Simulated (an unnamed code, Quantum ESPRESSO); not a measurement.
## BaF2 (Frankdicksonite): Raman and infrared activity

Aim: Raman and infrared lines of BaF2 (Frankdicksonite).

Main program and level: Quantum ESPRESSO 8.0 development, patched; DFT LDA, scalar-relativistic, plane waves, PseudoDojo norm-conserving pseudopotentials.

### Step 1. Starting point

The structure is cubic, space group Fm-3m (No. 225). Conventional cell: a = 6.200 Å, b = 6.200 Å, c = 6.200 Å, α = 90.00°, β = 90.00°, γ = 90.00°. Nearest to Ba lie 8 F at 2.68 Å. Nearest to F lie 4 Ba at 2.68 Å. Farther neighbours and most contacts between anions are not listed.

### Step 2. A probe with smearing

A cheap run with smearing and empty bands tells whether the crystal has a gap, which decides between fixed occupations and smearing later on.

Input file probe.in:

```
 &control
    calculation='scf',
    prefix='x',
    outdir='./tmp',
    pseudo_dir='./pseudo',
    tprnfor=.true.,
    tstress=.true.,
    verbosity='high',
 /
 &system
    ibrav=0,
    nat=3,
    ntyp=2,
    ecutwfc=84.0,
    occupations='smearing',
    smearing='gaussian',
    degauss=0.01,
 /
 &electrons
    conv_thr=1.0d-07,
    mixing_beta=0.7,
    electron_maxstep=100,
 /
ATOMIC_SPECIES
 Ba    137.3270  Ba.upf
 F      18.9984  F.upf
CELL_PARAMETERS angstrom
    -3.100050000    0.000000000    3.100050000
     0.000000000    3.100050000    3.100050000
    -3.100050000    3.100050000    0.000000000
ATOMIC_POSITIONS crystal
 Ba     0.000000000   0.000000000   0.000000000
 F      0.750000000   0.750000000   0.750000000
 F      0.250000000   0.250000000   0.250000000
K_POINTS automatic
 6 6 6 0 0 0
```

On the command line:

```console
$ OMP_NUM_THREADS=1 mpirun -n 4 pw.x -nk 4 -in probe.in > probe.out
```

Output:

```text
[banners, grids, parts of the stress and lines that vanish by symmetry left out]
Program PWSCF v.8.0dev
     Message from routine setup:
     using ibrav=0 with symmetry is DISCOURAGED, use correct ibrav instead
[...]
kinetic-energy cutoff     =      84.0000  Ry
     charge density cutoff     =     336.0000  Ry
     scf convergence threshold =      1.0E-07
[...]
Exchange-correlation= SLA-PW-NOGX-NOGC
                           (   1   4   0   0   0   0   0)
[...]
48 Sym. Ops., with inversion, found
[...]
(     0          1          0      )
                  (     0          0          1      )
[...]
(  0.0000000  1.0000000  0.0000000 )
                  ( -0.0000000 -0.0000000  1.0000000 )
[...]
(     1          0         -1      )
                  (     0          0         -1      )
[...]
(     0          1         -1      )
                  (     0          1          0      )
[...]
( -1.0000000  0.0000000  0.0000000 )
                  (  0.0000000  1.0000000 -0.0000000 )
[...]
number of k points=    16  Gaussian smearing, width (Ry)=  0.0100
[...]
End of self-consistent calculation
[...]
the Fermi energy is     6.7381 ev
!    total energy              =    -155.16443635 Ry
[...]
convergence has been achieved in   8 iterations
[...]
atom    1 type  1   force =     0.00000000    0.00000000    0.00000000
     atom    2 type  2   force =     0.00000000    0.00000000    0.00000000
     atom    3 type  2   force =    -0.00000000    0.00000000   -0.00000000
[...]
Total force =     0.000000     Total SCF correction =     0.000000
[...]
total   stress  (Ry/bohr**3)                   (kbar)     P=      -41.50
[...]
XML data file, charge density, pseudopotentials, collected wavefunctions

   JOB DONE.
```

Wall time 6.9 s (4 MPI ranks of Arm Neoverse V1, shared host).

This step gave:

* volume per atom: 19.86 Å³
* pressure: -4.15 GPa
* gap on the k-mesh: 6.451 eV

A gap of 6.5 eV opens on this mesh, so the crystal is taken as an insulator; the start stands at -4.2 GPa.

### Step 3. Relaxing the cell and atoms

The relaxation runs at a cutoff a fifth above that of the response, since stress converges more slowly with the basis than frequencies do. Forces and stress are brought to rest with tight thresholds.

Input file relax.in:

```
 &control
    calculation='vc-relax',
    prefix='x',
    outdir='./tmp',
    pseudo_dir='./pseudo',
    tprnfor=.true.,
    tstress=.true.,
    forc_conv_thr=2.0d-05,
    etot_conv_thr=1.0d-07,
    nstep=40,
 /
 &system
    ibrav=0,
    nat=3,
    ntyp=2,
    ecutwfc=101,
    occupations='fixed',
    nbnd=14,
 /
 &electrons
    conv_thr=1.0d-11,
    mixing_beta=0.7,
    electron_maxstep=100,
 /
 &ions
 /
 &cell
    press_conv_thr=0.2,
 /
ATOMIC_SPECIES
 Ba    137.3270  Ba.upf
 F      18.9984  F.upf
CELL_PARAMETERS angstrom
    -3.100050000    0.000000000    3.100050000
     0.000000000    3.100050000    3.100050000
    -3.100050000    3.100050000    0.000000000
ATOMIC_POSITIONS crystal
 Ba     0.000000000   0.000000000   0.000000000
 F      0.750000000   0.750000000   0.750000000
 F      0.250000000   0.250000000   0.250000000
K_POINTS automatic
 8 8 8 0 0 0
```

On the command line:

```console
$ OMP_NUM_THREADS=1 mpirun -n 4 pw.x -nk 4 -in relax.in > relax.out
```

Output:

```text
[banners, grids, parts of the stress and lines that vanish by symmetry left out]
[banner, memory and clock lines left out]
Program PWSCF v.8.0dev

[...]
kinetic-energy cutoff     =     101.0000  Ry
     charge density cutoff     =     404.0000  Ry
     scf convergence threshold =      1.0E-11
[...]
energy convergence thresh.=      1.0E-07
     force convergence thresh. =      2.0E-05
     press convergence thresh. =      2.0E-01
     Exchange-correlation= SLA-PW-NOGX-NOGC
                           (   1   4   0   0   0   0   0)
[...]
48 Sym. Ops., with inversion, found
[...]
number of k points=    29
[...]
End of self-consistent calculation
[...]
highest occupied, lowest unoccupied level (ev):     2.7884    9.2207
!    total energy              =    -155.16447955 Ry
[...]
convergence has been achieved in  12 iterations
[...]
atom    1 type  1   force =     0.00000000    0.00000000   -0.00000000
     atom    2 type  2   force =    -0.00000000   -0.00000000    0.00000000
     atom    3 type  2   force =     0.00000000    0.00000000    0.00000000
     Total force =     0.000000     Total SCF correction =     0.000000
[...]
total   stress  (Ry/bohr**3)                   (kbar)     P=      -41.53
[...]
number of bfgs steps    =   0
[...]
CELL_PARAMETERS (angstrom)
[...]
ATOMIC_POSITIONS (crystal)
Ba              -0.0000000000       -0.0000000000        0.0000000000
F                0.7500000000        0.7500000000        0.7500000000
F                0.2500000000        0.2500000000        0.2500000000
[...]
New effective cutoffs (rho, wfc):  409.24  102.44
[...]
End of self-consistent calculation
[...]
highest occupied, lowest unoccupied level (ev):     2.9917    9.5112
!    total energy              =    -155.16654687 Ry
[...]
convergence has been achieved in   8 iterations
[...]
atom    1 type  1   force =     0.00000000    0.00000000    0.00000000
     atom    2 type  2   force =     0.00000000    0.00000000   -0.00000000
     atom    3 type  2   force =    -0.00000000   -0.00000000    0.00000000
     Total force =     0.000000     Total SCF correction =     0.000000
[...]
total   stress  (Ry/bohr**3)                   (kbar)     P=      -30.17
[...]
number of bfgs steps    =   1
[...]
CELL_PARAMETERS (angstrom)
[...]
ATOMIC_POSITIONS (crystal)
Ba              -0.0000000000        0.0000000000        0.0000000000
[...]
New effective cutoffs (rho, wfc):  418.10  104.66
[...]
End of self-consistent calculation
[...]
highest occupied, lowest unoccupied level (ev):     3.3124    9.9631
!    total energy              =    -155.16829444 Ry
[...]
convergence has been achieved in   9 iterations
[...]
atom    1 type  1   force =     0.00000000   -0.00000000   -0.00000000
     atom    2 type  2   force =     0.00000000    0.00000000    0.00000000
     atom    3 type  2   force =    -0.00000000   -0.00000000    0.00000000
     Total force =     0.000000     Total SCF correction =     0.000000
[...]
total   stress  (Ry/bohr**3)                   (kbar)     P=      -10.47
[...]
number of bfgs steps    =   2
[...]
CELL_PARAMETERS (angstrom)
[...]
ATOMIC_POSITIONS (crystal)
[...]
New effective cutoffs (rho, wfc):  422.78  105.83
[...]
End of self-consistent calculation
[...]
highest occupied, lowest unoccupied level (ev):     3.4852   10.2033
!    total energy              =    -155.16850047 Ry
[...]
convergence has been achieved in   9 iterations
[...]
atom    1 type  1   force =    -0.00000000    0.00000000   -0.00000000
     atom    2 type  2   force =     0.00000000    0.00000000   -0.00000000
     atom    3 type  2   force =    -0.00000000   -0.00000000    0.00000000
     Total force =     0.000000     Total SCF correction =     0.000000
[...]
total   stress  (Ry/bohr**3)                   (kbar)     P=        1.04
[...]
number of bfgs steps    =   3
[...]
CELL_PARAMETERS (angstrom)
[...]
ATOMIC_POSITIONS (crystal)
[...]
New effective cutoffs (rho, wfc):  422.36  105.72
[...]
End of self-consistent calculation
[...]
highest occupied, lowest unoccupied level (ev):     3.4695   10.1816
!    total energy              =    -155.16850240 Ry
[...]
convergence has been achieved in   6 iterations
[...]
atom    1 type  1   force =     0.00000000    0.00000000    0.00000000
     atom    2 type  2   force =    -0.00000000    0.00000000    0.00000000
     atom    3 type  2   force =     0.00000000    0.00000000    0.00000000
     Total force =     0.000000     Total SCF correction =     0.000000
[...]
total   stress  (Ry/bohr**3)                   (kbar)     P=       -0.03
[...]
number of bfgs steps    =   4
[...]
small trust_radius: resetting bfgs history
[...]
CELL_PARAMETERS (angstrom)
[...]
ATOMIC_POSITIONS (crystal)
[...]
New effective cutoffs (rho, wfc):  422.36  105.72
[...]
End of self-consistent calculation
[...]
highest occupied, lowest unoccupied level (ev):     3.4697   10.1818
!    total energy              =    -155.16850240 Ry
[...]
convergence has been achieved in   3 iterations
[...]
atom    1 type  1   force =     0.00000000   -0.00000000   -0.00000000
     atom    2 type  2   force =     0.00000000    0.00000000    0.00000000
     atom    3 type  2   force =     0.00000000    0.00000000    0.00000000
     Total force =     0.000000     Total SCF correction =     0.000000
[...]
total   stress  (Ry/bohr**3)                   (kbar)     P=       -0.02
[...]
bfgs converged in   6 scf cycles and   5 bfgs steps
[...]
End of BFGS Geometry Optimization
     Final enthalpy           =    -155.1685024016 Ry
     File ./tmp/x.bfgs deleted, as requested
[...]
CELL_PARAMETERS (angstrom)
[...]
ATOMIC_POSITIONS (crystal)
[...]
F                0.7500000000        0.7500000000        0.7500000000
F                0.2500000000        0.2500000000        0.2500000000
[...]
Final scf calculation at the relaxed structure.
[...]
kinetic-energy cutoff     =     101.0000  Ry
     charge density cutoff     =     404.0000  Ry
     scf convergence threshold =      1.0E-13
[...]
press convergence thresh. =      2.0E-01
     Exchange-correlation= SLA-PW-NOGX-NOGC
                           (   1   4   0   0   0   0   0)
[...]
48 Sym. Ops., with inversion, found
[...]
number of k points=    29
[...]
End of self-consistent calculation
[...]
highest occupied, lowest unoccupied level (ev):     3.4697   10.1818
!    total energy              =    -155.16849340 Ry
[...]
convergence has been achieved in  14 iterations
[...]
atom    1 type  1   force =     0.00000000   -0.00000000   -0.00000000
     atom    2 type  2   force =     0.00000000    0.00000000    0.00000000
     atom    3 type  2   force =    -0.00000000   -0.00000000   -0.00000000
     Total force =     0.000000     Total SCF correction =     0.000000
[...]
total   stress  (Ry/bohr**3)                   (kbar)     P=       -0.06
[...]
XML data file, charge density, pseudopotentials, collected wavefunctions
```

It took 2 min on 4 MPI ranks; 7.8 min of CPU time.

The steps of the relaxation:

```
step  energy less that of the first step (eV)  largest force (eV/Å)  pressure (GPa)  volume (Å³)
   1                                   0.0000                0.0000           -4.15        59.58
   2                                  -0.0281                0.0000           -3.02        58.33
   3                                  -0.0519                0.0000           -1.05        56.49
   4                                  -0.0547                0.0000            0.10        55.55
   5                                  -0.0547                0.0000            0.00        55.64
   6                                  -0.0547                0.0000            0.00        55.63
   7                                  -0.0546                0.0000           -0.01        55.63
```

```
conventional cell, symmetrised  before  after  change
                         a (Å)   6.200  6.060  -2.3 %
                         b (Å)   6.200  6.060  -2.3 %
                         c (Å)   6.200  6.060  -2.3 %
              volume (Å³/atom)   19.86  18.54  -6.6 %
```

Final coordinates:

```
CELL_PARAMETERS angstrom
-3.02997 0.00000 3.02997
0.00000 3.02997 3.02997
-3.02997 3.02997 0.00000
ATOMIC_POSITIONS crystal
Ba 0.00000 0.00000 0.00000
F 0.75000 0.75000 0.75000
F 0.25000 0.25000 0.25000
```

The last row of the table of steps is pw.x's closing run on a basis chosen anew for the final cell, so its energy can jump.

Numbers from this step:

| Quantity | Value |
| --- | --- |
| volume per atom | 18.54 Å³ |
| pressure | -0.006000 GPa |
| gap on the k-mesh | 6.712 eV |

The volume changes by -6.6 % from the cell with which this run began.

### Step 4. Ground state

Perturbation theory inherits every error of the wavefunctions, so the threshold is set near the limit of the arithmetic. With a gap, occupations are fixed, which also allows the response to an electric field.

Input file scf.in:

```
 &control
    calculation='scf',
    prefix='x',
    outdir='./tmp',
    pseudo_dir='./pseudo',
    tprnfor=.true.,
    tstress=.true.,
 /
 &system
    ibrav=0,
    nat=3,
    ntyp=2,
    ecutwfc=84.0,
    occupations='fixed',
    nbnd=14,
 /
 &electrons
    conv_thr=1.0d-12,
    mixing_beta=0.7,
    electron_maxstep=100,
 /
ATOMIC_SPECIES
 Ba    137.3270  Ba.upf
 F      18.9984  F.upf
CELL_PARAMETERS angstrom
    -3.029967807    0.000000000    3.029967807
     0.000000000    3.029967807    3.029967807
    -3.029967807    3.029967807    0.000000000
ATOMIC_POSITIONS crystal
 Ba     0.000000000   0.000000000   0.000000000
 F      0.750000000   0.750000000   0.750000000
 F      0.250000000   0.250000000   0.250000000
K_POINTS automatic
 8 8 8 0 0 0
```

On the command line:

```console
$ OMP_NUM_THREADS=1 mpirun -n 4 pw.x -nk 4 -in scf.in > scf.out
```

Output:

```text
[banners, grids, parts of the stress and lines that vanish by symmetry left out]
[banner, memory and clock lines left out]
Program PWSCF v.8.0dev

[...]
kinetic-energy cutoff     =      84.0000  Ry
     charge density cutoff     =     336.0000  Ry
     scf convergence threshold =      1.0E-12
[...]
Exchange-correlation= SLA-PW-NOGX-NOGC
                           (   1   4   0   0   0   0   0)
[...]
48 Sym. Ops., with inversion, found
[...]
number of k points=    29
[...]
End of self-consistent calculation
[...]
highest occupied, lowest unoccupied level (ev):     3.4697   10.1818
!    total energy              =    -155.16845011 Ry
[...]
convergence has been achieved in  13 iterations
[...]
atom    1 type  1   force =     0.00000000    0.00000000    0.00000000
     atom    2 type  2   force =    -0.00000000   -0.00000000    0.00000000
     atom    3 type  2   force =    -0.00000000   -0.00000000   -0.00000000
     Total force =     0.000000     Total SCF correction =     0.000000
[...]
total   stress  (Ry/bohr**3)                   (kbar)     P=       -0.08
[...]
XML data file, charge density, pseudopotentials, collected wavefunctions
```

Elapsed: 15 s, on 4 MPI ranks.

Read from the output:

* pressure: -0.008 GPa

The cell stands at -0.008 GPa, close enough for phonons.

[end of part 1 of 3]

[Host names and launcher messages were left out of these logs when they were recorded.]

[Logs are printed without paths, hosts, clocks, repeated set-up lines and the standing remarks that a program may print on its own settings, such as how far it seeks lower states.]

[Hosts, paths, dates, database ids (printed as entryN), source tags and the programs' standing remarks are cut or masked in the printed files.]
